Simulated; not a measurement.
# The self-interstitial O_i (4-fold void) in TiO2 (Pbcn) at charge −1

Aim: the structure, spin and electronic states of O_i (4-fold void) in TiO2 (Pbcn) with charge −1. The model is a cell of 96 host atoms with 1 O put in.

Program: an electronic-structure code. Level of theory: plane-wave PAW DFT, r2SCAN; relaxation and single points of a defect supercell at fixed charge in a uniform background. Results are calculated unless marked as measured.

## (1) The structure

The cell holds 97 atoms: 32 Ti and 65 O. Its edges and angles: a = 9.092 Å, b = 11.028 Å, c = 9.789 Å, α = 90.0°, β = 90.0°, γ = 90.0°. It derives from TiO2 (space group Pbcn). Nearest the centre at fractional (0.312, 0.062, 0.378): O97 at 0.00 Å, O23 at 1.72 Å, O31 at 1.72 Å, O9 at 1.73 Å, Ti52 at 1.73 Å, O12 at 2.29 Å, O30 at 2.38 Å, O10 at 2.44 Å. The cell carries charge −1.

Screening for the image-charge correction: ε∞ = (8.12, 6.56, 7.66), ε0 = (96.87, 32.60, 88.33), computed on the host (DFPT, PBEsol, on the r2SCAN cell), and a cell off the functional's own equilibrium shifts the ionic part.

The cell's shortest repeat is 9.1 Å.

The total moment is held at 1 μB.

## (2) Relaxation, r2SCAN

Each atom starts 0.05 Å or so off its site in a random direction. Forces are taken at one point at (¼, ¼, ¼). The cell holds 1 electron more than the neutral one, with a uniform background that keeps it neutral on the whole. The electron count is odd, so at least one spin is unpaired; this run locks the moment at 1 μB.

Contents of qm1_M1.relax/input.yaml:

```yaml
crystal:
  lattice:
    - [9.09219236, 0.0, 0.0]
    - [0.0, 11.02767219, 0.0]
    - [0.0, 0.0, 9.78926936]
  atoms:
    - { symbol: Ti, position: [0.25, 0.33790918, 0.375] }
    - { symbol: Ti, position: [0.0, 0.41209082, 0.125] }
    - { symbol: Ti, position: [0.25, 0.16209082, 0.125] }
    - { symbol: Ti, position: [0.0, 0.08790918, 0.375] }
    - { symbol: O, position: [0.36443544, 0.30908056, 0.04041664] }
    - { symbol: O, position: [0.11443544, 0.44091944, 0.45958336] }
    - { symbol: O, position: [0.38556456, 0.44091944, 0.29041664] }
    - { symbol: O, position: [0.13556456, 0.30908056, 0.20958336] }
    - { symbol: O, position: [0.36443544, 0.19091944, 0.29041664] }
    - { symbol: O, position: [0.11443544, 0.05908056, 0.20958336] }
    - { symbol: O, position: [0.38556456, 0.05908056, 0.04041664] }
    - { symbol: O, position: [0.13556456, 0.19091944, 0.45958336] }
[... 2 atom lines left out ...]
    - { symbol: Ti, position: [0.25, 0.16209082, 0.625] }
[... 1 atom line left out ...]
    - { symbol: O, position: [0.36443544, 0.30908056, 0.54041664] }
[... 2 atom lines left out ...]
    - { symbol: O, position: [0.13556456, 0.30908056, 0.70958336] }
    - { symbol: O, position: [0.36443544, 0.19091944, 0.79041664] }
    - { symbol: O, position: [0.11443544, 0.05908056, 0.70958336] }
    - { symbol: O, position: [0.38556456, 0.05908056, 0.54041664] }
    - { symbol: O, position: [0.13556456, 0.19091944, 0.95958336] }
    - { symbol: Ti, position: [0.25, 0.83790918, 0.375] }
    - { symbol: Ti, position: [0.0, 0.91209082, 0.125] }
[... 2 atom lines left out ...]
    - { symbol: O, position: [0.36443544, 0.80908056, 0.04041664] }
    - { symbol: O, position: [0.11443544, 0.94091944, 0.45958336] }
    - { symbol: O, position: [0.38556456, 0.94091944, 0.29041664] }
    - { symbol: O, position: [0.13556456, 0.80908056, 0.20958336] }
    - { symbol: O, position: [0.36443544, 0.69091944, 0.29041664] }
[... 2 atom lines left out ...]
    - { symbol: O, position: [0.13556456, 0.69091944, 0.45958336] }
[... 1 atom line left out ...]
    - { symbol: Ti, position: [0.0, 0.91209082, 0.625] }
[... 2 atom lines left out ...]
    - { symbol: O, position: [0.36443544, 0.80908056, 0.54041664] }
    - { symbol: O, position: [0.11443544, 0.94091944, 0.95958336] }
    - { symbol: O, position: [0.38556456, 0.94091944, 0.79041664] }
    - { symbol: O, position: [0.13556456, 0.80908056, 0.70958336] }
[... 7 atom lines left out ...]
    - { symbol: Ti, position: [0.5, 0.08790918, 0.375] }
[... 3 atom lines left out ...]
    - { symbol: O, position: [0.63556456, 0.30908056, 0.20958336] }
    - { symbol: O, position: [0.86443544, 0.19091944, 0.29041664] }
    - { symbol: O, position: [0.61443544, 0.05908056, 0.20958336] }
[... 1 atom line left out ...]
    - { symbol: O, position: [0.63556456, 0.19091944, 0.45958336] }
[... 9 atom lines left out ...]
    - { symbol: O, position: [0.61443544, 0.05908056, 0.70958336] }
    - { symbol: O, position: [0.88556456, 0.05908056, 0.54041664] }
[... 1 atom line left out ...]
    - { symbol: Ti, position: [0.75, 0.83790918, 0.375] }
    - { symbol: Ti, position: [0.5, 0.91209082, 0.125] }
[... 3 atom lines left out ...]
    - { symbol: O, position: [0.61443544, 0.94091944, 0.45958336] }
    - { symbol: O, position: [0.88556456, 0.94091944, 0.29041664] }
    - { symbol: O, position: [0.63556456, 0.80908056, 0.20958336] }
[... 5 atom lines left out ...]
    - { symbol: Ti, position: [0.5, 0.91209082, 0.625] }
[... 10 atom lines left out ...]
    - { symbol: O, position: [0.312369, 0.062218, 0.378465] }
  host:
    repeats: [2, 2, 2]
    atoms:
      - { symbol: Ti, position: [0.5, 0.67581836, 0.75] }
      - { symbol: Ti, position: [0.0, 0.82418164, 0.25] }
      # ... 10 more atoms of the perfect host
total_charge: -1
basis:
  ecutwfc: 500
  xc_grid: 2
hamiltonian:
  xc: r2scan
  pseudopotentials: { kind: paw, paw: { folder: soft_1 } }
kpoints:
  mp_grid: { grid: [1, 1, 1], shift: [0.25, 0.25, 0.25] }
magnetization:
  spin_polarized: true
  initial_magnetization: 1
  spin_locking: { lock_magnetization: hard }
scf:
  occupations: { method: fixed }
  max_iter: 100
output:
  forces: true
  charged_corrections:
    epsilon: [8.12, 6.56, 7.66]
    static_epsilon: [96.87, 32.6, 88.33]
    defect_position: [0.312369, 0.062218, 0.378465]
relax:
  f_tol: 0.02
  max_steps: 80
  random_displacement: { amplitude: 0.05, seed: 7152 }
checkpoint:
  write: "../qm1_M1.relax.run"
  compress: false
  write_wavefunctions: true
  write_every: 100000
```

On the command line:

```bash
$ dft run input.yaml --threads 10 --pin off --max-ram 37683MiB --backend cuda --events-out ev --progress --plain --runs-dir out
```

Numbers of over 12 decimals in the logs are rounded to 6 here.

Output:

```text
[... repeated set-up lines and file paths are left out, and long positions are rounded to six places ...]
Warning: This run holds its total moment fixed (magnetization.spin_locking.lock_magnetization: hard) and mixes its density by anderson or broyden (scf.mixing.algorithm, typed or taken by auto). [...]
Engine: dft, x86_64-unknown-linux-gnu
Pseudopotentials: kind: paw
Pseudopotential: Ti, paw, valence charge 12, recommended cutoff 500 eV (meta_gga), soft_1/Ti.paw
Pseudopotential: O, paw, valence charge 6, recommended cutoff 500 eV (meta_gga), soft_1/O.paw
Functional definition: r2SCAN
  parameter k0 = 0.174
  parameter k1 = 0.065
  parameter a1 = 4.9479
  exchange = r2scan_x(k0 = k0, k1 = k1, a1 = a1)
  correlation = r2scan_c
device memory: the entry about to start is reckoned to put 9.2 GiB on a device that reports 78.6 GiB free
GPU FFT provider: cuFFT
GPU libraries: cuBLAS 13.8.2, cuFFT 12.4.0, cuSOLVER 12.3.4
Crystal: 97 atoms, lattice volume = 981.528 Å³
Basis set: ecut = 500 eV, 24899 PW (Γ), exchange–correlation on 144×162×144 points (8 copies of the dense FFT grid, shifted against one another)
Bands: 485, of which v1, the nominal top of the filled ones, is band 388 counted from 1 (387 counted from 0)
Symmetry: 1 space group operations
k-points: 1
Non-local potential: Ti, projectors of the file, l = 0: 3, l = 1: 2, l = 2: 3, l = 3: 1
Non-local potential: O, projectors of the file, l = 0: 2, l = 1: 2, l = 2: 1
PAW form: soft (Blöchl's): semilocal exchange-correlation on the pseudo side does not see the compensation charge
PAW frozen core: Ti, regenerated for the run's functional (the file was generated under x = pbe(κ = 0.804, μ = 0.219515), c = pbe(β = 0.066725))
PAW frozen core: O, regenerated for the run's functional (the file was generated under x = pbe(κ = 0.804, μ = 0.219515), c = pbe(β = 0.066725))
PAW one-centre angular grid: Ti, 590 points (default); XC on 160 Gauss nodes
PAW one-centre angular grid: O, 302 points (default); XC on 160 Gauss nodes
Initial density: superposition of atomic densities (chi_scale 0.1, normalization cell, long waves kept (reshape's long-wave potential 0.28 eV rms))
Starting moments: Σ|m| = 1 μB on 97 of 97 sites
Initial wavefunctions: pseudopotential atomic-orbital guess
GPU buffer pool allocated for 419904 grid points (all kernels)
GPU transforms: local potential and band sums: pruned to the plane-wave sphere, on 72×81×72
Functional: x = r2scan, c = r2scan; τ floored in thin density (d = 2e-4 eV/Å³)
SCF iter   1: F=—  HF=-117228.579923 eV  |F-HF|=—  |Δ(HF+E_count)|=         —  Δρ=4.56e-2 (↑4.54e-2 ↓4.56e-2)  dr2=1.18e2  dr2_τ=2.87e0  dr2_m=8.08e-2  M=1.000 μB ∫|m|=1.034 μB  β_m=1.20  ethr=3.10e-3  ⟨swp⟩=3.0  Hψ=2634  notcnv=0  defer=170
preconditioner: auto → Resta (q_TF=auto, 2.623 Å⁻¹)  ε∞=7.1  [insulator: Δε(μ)=0.022 eV  Ē_g=10.909 eV  n_scr=286 (ndim 8)  ℏωp=27.0 eV  f_vac=0.000  ε∞_Penn≈7.1]
spin=Collinear: Resta preconditioning applied to the charge; magnetization (m = ρ↑ − ρ↓) channel mixes plain (no charge-response kernel on spin).
SCF iter   2: F=—  HF=-117223.851240 eV  |F-HF|=—  |Δ(HF+E_count)|=    4.73e0  Δρ=2.81e-2 (↑2.81e-2 ↓2.48e-2)  dr2=2.27e1  dr2_τ=6.40e-1  dr2_m=3.39e-1  M=1.000 μB ∫|m|=1.152 μB  β_m=1.20  ethr=3.10e-3  ⟨swp⟩=4.0  Hψ=1613  notcnv=0  defer=175  κ⁻¹=1.0e0(r=1)
SCF iter   3: F=—  HF=-117225.010465 eV  |F-HF|=—  |Δ(HF+E_count)|=    1.16e0  Δρ=1.77e-2 (↑1.77e-2 ↓1.76e-2)  dr2=9.49e0  dr2_τ=1.56e-1  dr2_m=9.41e-3  M=1.000 μB ∫|m|=1.208 μB  β_m=1.20  ethr=2.93e-3  ⟨swp⟩=2.5  Hψ=1347  notcnv=0  defer=159  κ⁻¹=5.5e-2(r=2)
SCF iter   4: F=—  HF=-117226.231390 eV  |F-HF|=—  |Δ(HF+E_count)|=    1.22e0  Δρ=1.14e-2 (↑1.14e-2 ↓1.11e-2)  dr2=3.36e0  dr2_τ=5.82e-2  dr2_m=1.63e-2  M=1.000 μB ∫|m|=1.380 μB  β_m=1.20  ethr=1.22e-3  ⟨swp⟩=3.0  Hψ=2252  notcnv=0  defer=173  κ⁻¹=1.4e-2(r=3)
SCF iter   5: F=—  HF=-117226.777065 eV  |F-HF|=—  |Δ(HF+E_count)|=   5.46e-1  Δρ=1.38e-2 (↑6.02e-3 ↓1.38e-2)  dr2=4.82e0  dr2_τ=5.63e-2  dr2_m=3.38e-1  M=1.000 μB ∫|m|=2.757 μB  β_m=1.20  ethr=4.34e-4  ⟨swp⟩=3.0  Hψ=1328  notcnv=0  defer=190  κ⁻¹=5.0e-3(r=4)
SCF iter   6: F=—  HF=-117226.729776 eV  |F-HF|=—  |Δ(HF+E_count)|=   4.73e-2  Δρ=9.68e-3 (↑5.97e-3 ↓9.68e-3)  dr2=2.53e0  dr2_τ=3.16e-2  dr2_m=1.29e-1  M=1.000 μB ∫|m|=2.614 μB  β_m=1.20  ethr=4.34e-4  ⟨swp⟩=2.5  Hψ=938  notcnv=0  defer=180  κ⁻¹=1.0e-3(r=5)
SCF iter   7: F=—  HF=-117226.738381 eV  |F-HF|=—  |Δ(HF+E_count)|=   8.60e-3  Δρ=6.37e-3 (↑3.74e-3 ↓6.37e-3)  dr2=1.31e0  dr2_τ=1.30e-2  dr2_m=6.99e-2  M=1.000 μB ∫|m|=3.088 μB  β_m=1.20  ethr=3.26e-4  ⟨swp⟩=3.0  Hψ=2631  notcnv=0  defer=177  κ⁻¹=7.7e-4(r=6)
SCF iter   8: F=—  HF=-117226.873310 eV  |F-HF|=—  |Δ(HF+E_count)|=   1.35e-1  Δρ=8.30e-3 (↑2.42e-3 ↓8.30e-3)  dr2=9.00e-1  dr2_τ=2.05e-2  dr2_m=2.07e-1  M=1.000 μB ∫|m|=2.695 μB  β_m=1.20  ethr=1.69e-4  ⟨swp⟩=3.0  Hψ=1556  notcnv=0  defer=189  κ⁻¹=5.7e-4(r=7)
SCF iter   9: F=—  HF=-117226.988855 eV  |F-HF|=—  |Δ(HF+E_count)|=   1.16e-1  Δρ=6.74e-3 (↑1.61e-3 ↓6.74e-3)  dr2=8.53e-1  dr2_τ=1.23e-2  dr2_m=1.04e-1  M=1.000 μB ∫|m|=2.637 μB  β_m=1.20  ethr=1.16e-4  ⟨swp⟩=2.5  Hψ=1659  notcnv=0  defer=180  κ⁻¹=1.9e-4(r=8)
SCF iter  10: F=—  HF=-117226.997696 eV  |F-HF|=—  |Δ(HF+E_count)|=   8.84e-3  Δρ=3.35e-3 (↑1.29e-3 ↓3.35e-3)  dr2=2.66e-1  dr2_τ=3.12e-3  dr2_m=2.04e-2  M=1.000 μB ∫|m|=2.601 μB  β_m=1.20  ethr=1.10e-4  ⟨swp⟩=2.5  Hψ=1684  notcnv=0  defer=181  κ⁻¹=7.9e-4(r=8)
SCF iter  11: F=—  HF=-117227.021654 eV  |F-HF|=—  |Δ(HF+E_count)|=   2.40e-2  Δρ=1.28e-3 (↑7.48e-4 ↓1.28e-3)  dr2=2.72e-2  dr2_τ=5.48e-4  dr2_m=2.82e-3  M=1.000 μB ∫|m|=2.761 μB  β_m=1.20  ethr=3.44e-5  ⟨swp⟩=3.5  Hψ=1588  notcnv=0  defer=191  κ⁻¹=6.2e-4(r=8)
SCF iter  12: F=—  HF=-117227.028267 eV  |F-HF|=—  |Δ(HF+E_count)|=   6.61e-3  Δρ=1.09e-3 (↑4.90e-4 ↓1.09e-3)  dr2=2.20e-2  dr2_τ=3.35e-4  dr2_m=2.11e-3  M=1.000 μB ∫|m|=2.846 μB  β_m=1.20  ethr=3.51e-6  ⟨swp⟩=3.0  Hψ=1580  notcnv=0  defer=191  κ⁻¹=2.3e-4(r=8)
SCF iter  13: F=—  HF=-117227.036306 eV  |F-HF|=—  |Δ(HF+E_count)|=   8.04e-3  Δρ=1.24e-3 (↑2.81e-4 ↓1.24e-3)  dr2=3.47e-2  dr2_τ=3.84e-4  dr2_m=2.99e-3  M=1.000 μB ∫|m|=2.934 μB  β_m=1.20  ethr=2.83e-6  ⟨swp⟩=3.0  Hψ=1707  notcnv=0  defer=188  κ⁻¹=9.9e-5(r=8)
SCF iter  14: F=—  HF=-117227.040591 eV  |F-HF|=—  |Δ(HF+E_count)|=   4.28e-3  Δρ=4.01e-4 (↑1.77e-4 ↓4.01e-4)  dr2=3.16e-3  dr2_τ=4.60e-5  dr2_m=3.04e-4  M=1.000 μB ∫|m|=2.928 μB  β_m=1.20  ethr=2.83e-6  ⟨swp⟩=3.0  Hψ=1571  notcnv=0  defer=191  κ⁻¹=9.0e-5(r=8)
[...]
SCF iter   3: F=—  HF=-117234.130929 eV  |F-HF|=—  |Δ(HF+E_count)|=   4.00e-6  Δρ=8.68e-5 (↑8.56e-5 ↓8.68e-5)  dr2=1.42e-4  dr2_τ=3.05e-6  dr2_m=1.07e-7  M=1.000 μB ∫|m|=1.193 μB  β_m=1.20  ethr=4.23e-8  ⟨swp⟩=2.0  Hψ=1253  notcnv=0  defer=172  κ⁻¹=1.7e-2(r=2)
SCF iter   4: F=—  HF=-117234.130932 eV  |F-HF|=—  |Δ(HF+E_count)|=   3.25e-6  Δρ=2.83e-5 (↑2.83e-5 ↓2.73e-5)  dr2=1.83e-5  dr2_τ=3.81e-7  dr2_m=7.69e-8  M=1.000 μB ∫|m|=1.193 μB  β_m=1.20  ethr=1.83e-8  ⟨swp⟩=2.0  Hψ=1570  notcnv=0  defer=172  κ⁻¹=2.2e-3(r=3)
SCF iter   5: F=—  HF=-117234.137738 eV  |F-HF|=—  |Δ(HF+E_count)|=   6.81e-3  Δρ=1.09e-5 (↑1.09e-5 ↓1.06e-5)  dr2=3.00e-6  dr2_τ=6.06e-8  dr2_m=2.32e-8  M=1.000 μB ∫|m|=1.193 μB  β_m=1.20  ethr=2.36e-9  ⟨swp⟩=2.0  Hψ=1572  notcnv=0  defer=171  κ⁻¹=5.3e-4(r=4)
SCF iter   6: F=—  HF=-117234.137738 eV  |F-HF|=—  |Δ(HF+E_count)|=   3.53e-7  Δρ=6.89e-6 (↑6.71e-6 ↓6.89e-6)  dr2=9.64e-7  dr2_τ=2.39e-8  dr2_m=5.60e-9  M=1.000 μB ∫|m|=1.193 μB  β_m=1.20  ethr=3.88e-10  ⟨swp⟩=2.0  Hψ=1318  notcnv=0  defer=171  κ⁻¹=1.3e-4(r=5)
SCF iter   7: F=—  HF=-117234.137739 eV  |F-HF|=—  |Δ(HF+E_count)|=   2.16e-7  Δρ=3.19e-6 (↑3.19e-6 ↓3.19e-6)  dr2=2.15e-7  dr2_τ=5.99e-9  dr2_m=6.90e-10  M=1.000 μB ∫|m|=1.193 μB  β_m=1.20  ethr=1.24e-10  ⟨swp⟩=2.0  Hψ=1510  notcnv=0  defer=171  κ⁻¹=2.3e-5(r=6)
SCF iter   8: F=-117234.137739 eV  HF=-117234.137739 eV  |F-HF|=9.78e-9  |Δ(HF+E_count)|=   7.13e-8  Δρ=1.37e-6 (↑1.32e-6 ↓1.37e-6)  dr2=4.23e-8  dr2_τ=1.22e-9  dr2_m=4.47e-10  M=1.000 μB ∫|m|=1.193 μB  ethr=1.29e-11  ⟨swp⟩=4.0  Hψ=2275  notcnv=0
SCF 15 converged in 8 iterations: F = -117234.137739 eV  dr2 = 4.23e-8
relax step  15: F+E_penalty+E_count = -117234.13773865 eV  Δ(F+E_penalty+E_count) = -2.525e-4 eV  max|allowed force component| = 1.560e-2 eV/Å  Δτ_max = 0.0070 Å  (8 SCF iters, accepted)
NSCF: frozen V_eff on 1 k-points
the band table was solved once a step of the walk had ended and its energy, with any forces and stress, was formed, with the checks that follow a solve (4519 applications of the Hamiltonian). They found nothing against the state; [...]
iter 1 solved again at ethr=5.48e-12 eV; its pass at ethr=3.10e-3 eV (dr2=4.25e-8 eV) is discarded
SCF iter   1: F=—  HF=-117234.137739 eV  |F-HF|=—  |Δ(HF+E_count)|=         —  Δρ=1.37e-6 (↑1.32e-6 ↓1.37e-6)  dr2=4.22e-8  dr2_τ=1.22e-9  dr2_m=4.47e-10  M=1.000 μB ∫|m|=1.193 μB  β_m=1.20  ethr=5.48e-12  ⟨swp⟩=2.0  Hψ=3465  notcnv=0
SCF iter   2: F=-117234.137739 eV  HF=-117234.137739 eV  |F-HF|=7.04e-9  |Δ(HF+E_count)|=   8.32e-9  Δρ=9.89e-7 (↑9.79e-7 ↓9.89e-7)  dr2=2.51e-8  dr2_τ=5.90e-10  dr2_m=1.43e-11  M=1.000 μB ∫|m|=1.193 μB  ethr=5.45e-12  ⟨swp⟩=2.5  Hψ=1948  notcnv=0
SCF 16 converged in 2 iterations: F = -117234.137739 eV  dr2 = 2.51e-8
NSCF: frozen V_eff on 1 k-points
the band table was solved once a step of the walk had ended and its energy, with any forces and stress, was formed, with the checks that follow a solve (3554 applications of the Hamiltonian). They found nothing against the state; [...]
SCF converged after 2 iterations
Stability not checked: this state was not tested for a lower state beside it, because the mixer in use, unlike msr1, does not test its closes by its own steps (another_mixer; see scf.mixing.algorithm and scf.lower_state_search)
Magnetization: 1.0000 μB (388.0000 up, 387.0000 down)
Absolute magnetization: 1.2037 μB (∫|ρ↑−ρ↓|, with the PAW one-centre terms)
Spin contamination: 0.0118 ħ² per cell (⟨S²⟩ above its minimum at these occupations)
Per-site moments (μB) at R_I (Å): [(0.000164023, 0.766662), (-8.066860825321645e-5, 0.769873), (-0.00508832, 0.779275), [... 94 left out ...]
Free energy (F): -117234.137739 eV
Harris-Foulkes:  -117234.137739 eV  (|F-HF|=7.04e-9)
Internal energy: -117234.137739 eV  (E = F + TS)
E sigma→0 (E₀):  -117234.137739 eV
Fermi energy:    9.538480 (↑ 9.538480, ↓ 8.946398) eV
--- Per-component energies (eV) ---
  E_band       = -6748.677765
  E_kinetic    = 19995.089299
  E_local      = -49448.110050  (includes V_loc(G=0)·N_el)
  E_nonlocal   = 5149.561786
  E_hartree    = 18595.290146
  E_xc         = -8271.921183
  E_vxc        = -11885.334015  (∫ρ·V_xc dr)
  E_paw        = -44238.452090  (= ΣΔE_a)
  E_vpaw       = -8510.008339  (= ΣTr[D̂ρ^β])
  E_aug_tail   = 0.016992  (compensation charges beyond the density's cutoff)
  E_vtau       = 759.526153  (kinetic-family band-sum trace: ∫τ·v_τ [+ j·A + Jᵃ·Aᵃ] dr)
  E_ewald      = -59005.425861
  E_core_change = -10.186777  (= ΣΔE_core)
  E_smearing   = -0.000000  (= −TS)
  E_closure    = -0.000000  (closes the sum)
  E_deformation_potential = -19.245550  (in the stress; not in F)
  Σ components = -117234.137739   (vs F -117234.137739, Δ=0.00e0)
--- Forces (eV/Å), atoms counted from 1 ---
  atom   1  Ti    -0.00062696     0.00273909    -0.00058545
  atom   2  Ti    -0.00204847    -0.00469631     0.00151748
  [... 6 atoms left out ...]
  atom   9  O      0.00365404    -0.00494878     0.00631457
  atom  10  O      0.00764348    -0.00385478     0.00303436
  [... 1 atom left out ...]
  atom  12  O      0.00529760     0.00029896     0.00304529
  [... 2 atoms left out ...]
  atom  15  Ti     0.00053361     0.00198988    -0.00210222
  [... 7 atoms left out ...]
  atom  23  O     -0.00508278     0.00308567    -0.00069606
  [... 1 atom left out ...]
  atom  25  Ti    -0.00268323    -0.00193593     0.00446259
  [... 4 atoms left out ...]
  atom  30  O      0.00008616    -0.00195602     0.00121507
  atom  31  O     -0.00981832     0.00662128     0.00053309
  [... 20 atoms left out ...]
  atom  52  Ti     0.00622287     0.01555131    -0.00122841
  [... 44 atoms left out ...]
  atom  97  O      0.00125058    -0.00949522    -0.00556064
  max |Σ_I F_I| component: 7.13e-3 eV/Å
--- Charged-cell corrections in eV (Makov–Payne, q = -1.000 e, ε = [96.870, 32.600, 88.330]) ---
  F (periodic)     = -117234.137739  (uncorrected; the corrections below are reported, never added to it)
  E_corr1          = +0.025420  (monopole, q²α_M/2ε̄L, of the cell on which ε is isotropic)
  F Makov-Payne    = -117234.112318  (F + E_corr1; no measured alignment; for a localised charge, not one spread in a band: unchecked)
  no potential alignment in this run, which stands beside a crystal: run the host's input off dft write-host-input, and read the two finished runs by dft place-levels (neither reads a slab, a wire or a sheet, whose cell leaves a vacuum)
--- Band table (eV) ---
  k-point 0 ↑: bands = ["-49.9506", "-49.9473", "-49.9323", "-49.9200", [... 477 left out ...] "13.7624", "13.7823", "14.0448", "14.1682"]
  k-point 0 ↓: bands = ["-49.9632", "-49.9566", "-49.9340", "-49.9199", [... 477 left out ...] "13.7696", "13.8913", "14.1113", "14.1954"]
--- Relaxed structure (15 steps of the walk, 15 accepted, 0 SCFs on fresh bases) ---
  F+E_penalty+E_count = -117234.13773865 eV   max|allowed force component| = 1.560e-2 eV/Å
  atoms:
    - { symbol: Ti, position: [0.253766, 0.340913, 0.373175] }
    - { symbol: Ti, position: [-0.002244, 0.411368, 0.128990] }
    [... 6 atoms left out ...]
    - { symbol: O, position: [0.379101, 0.213068, 0.289315] }
    - { symbol: O, position: [0.081334, 0.071854, 0.198218] }
    [... 1 atom left out ...]
    - { symbol: O, position: [0.136015, 0.190465, 0.457534] }
    [... 2 atoms left out ...]
    - { symbol: Ti, position: [0.246799, 0.163477, 0.624306] }
    [... 7 atoms left out ...]
    - { symbol: O, position: [0.385760, 0.059040, 0.544258] }
    [... 1 atom left out ...]
    - { symbol: Ti, position: [0.253502, 0.848192, 0.372347] }
    [... 4 atoms left out ...]
    - { symbol: O, position: [0.106097, 0.941462, 0.462446] }
    - { symbol: O, position: [0.442145, 0.901539, 0.303326] }
    [... 20 atoms left out ...]
    - { symbol: Ti, position: [0.484097, 0.074888, 0.369778] }
    [... 44 atoms left out ...]
    - { symbol: O, position: [0.291236, 0.019742, 0.294508] }
```

Wall time 30 s (1 × NVIDIA H100 80GB HBM3 with 10 threads of AMD EPYC 7R13 (Zen 3), shared host); peak memory 3 GiB; 80 s of CPU time.

Step by step:

```csv
step,energy less that of the first step (eV),largest force component (eV/Å)
1,0.0000,5.7476
2,-3.7433,3.6829
3,-5.8025,1.4197
4,-6.4541,1.0564
5,-6.7991,0.3505
6,-6.8669,0.3080
7,-6.8787,0.2386
8,-6.8983,0.1803
9,-6.9227,0.3257
10,-6.9806,0.4133
11,-7.0614,0.2957
12,-7.0909,0.1495
13,-7.0948,0.0677
14,-7.0955,0.0294
15,-7.0958,0.0156
```

The atoms that moved most (Å, from the sites as typed, ahead of the random displacement, the mean shift of all atoms taken out):

```csv
atom,dx,dy,dz,length
O97,-0.188,-0.467,-0.823,0.965
O31,0.518,-0.432,0.125,0.687
O10,-0.297,0.143,-0.113,0.348
O9,0.137,0.246,-0.012,0.282
Ti52,-0.141,-0.142,-0.052,0.206
Ti3,0.043,-0.091,0.152,0.182
Ti74,0.122,-0.048,-0.115,0.175
O80,0.141,-0.024,-0.070,0.159
```

The largest force component ends at 0.0156 eV/Å, within the tolerance of 0.02 eV/Å. The energy fell by 7.10 eV, counted from the randomly displaced start.

Neighbours of O97 at the end:

```csv
atom,distance (Å)
O31,1.895
Ti52,1.997
Ti25,2.068
Ti3,2.136
O10,2.205
O9,2.277
O30,2.506
O23,2.628
O11,2.652
```

(Part 1 of 2 ends here.)

[Logs are printed without paths, hosts, clocks, repeated set-up lines and the standing remarks that a program may print on its own settings, such as how far it seeks lower states.]

[Hosts, paths, dates, database ids (printed as entryN), source tags and the programs' standing remarks are cut or masked in the printed files.]

[A defect's name tells the site on which it was built; relaxed atoms can leave that site.]

[For some hosts the program warned that the k-mesh of the response run may be too coarse for force constants and the static dielectric constant; such warnings are not shown here.]
